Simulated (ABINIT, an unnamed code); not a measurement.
An input for ABINIT 10.8.3.22 (patched build) (LiH (Fm-3m)):

```
acell 3*1.0 Angstrom
rprim 
  0.000000000000 2.036750000000 2.036750000000
  2.036750000000 -0.000000000000 2.036750000000
  2.036750000000 2.036750000000 -0.000000000000
ntypat 2
znucl 3 1
natom 2
typat 1 2
xred 
  0.000000000000 0.000000000000 0.000000000000
  0.500000000000 0.500000000000 0.500000000000
pp_dirpath "pseudos"
pseudos "Li.upf, H.upf"
ecut 33
ngkpt 8 8 8
nshiftk 1
shiftk 0 0 0
kptopt 1
chksymbreak 0
iscf -2
irdden 1
istwfk *1
nband 50
nbdbuf 4
tolwfr 1e-09
nstep 60
prtvol 0
indata_prefix "in"
outdata_prefix "out"
tmpdata_prefix "tmp"
```

The database entry behind the starting cell differs from later determinations by our own check (the deuteride, about 0.2 % short), so it need not match the best structure at ambient conditions.

```sh
abinit run.abi > log
```

How long will it take on 1 MPI rank of Arm Neoverse V1, shared host, and how much memory?

It took 21 s; on shared hardware allow 11 s to 43 s. Peak host memory was 0.07 GiB.

[Paths, hosts, dates, memory and timing lines, banners, echoed tables and standing remarks are left out of the program output.]

[Logs are printed without paths, hosts, clocks, repeated set-up lines and the standing remarks that a program may print on its own settings, such as how far it seeks lower states.]

[Runs of the session that timed out or met a known fault of the program may be left out.]

[Hosts, paths, dates, database ids (printed as entryN), source tags and the programs' standing remarks are cut or masked in the printed files.]

[G0W0 gaps are taken among the corrected bands and points alone; a level outside them can change the order at an edge.]

[Where the unnamed code stands beside ABINIT at settings called matched, ABINIT's density can come from a denser mesh and the files from another edition; pairs whose starting gaps differed by over 0.03 eV were left out, so agreement reads better than it is.]
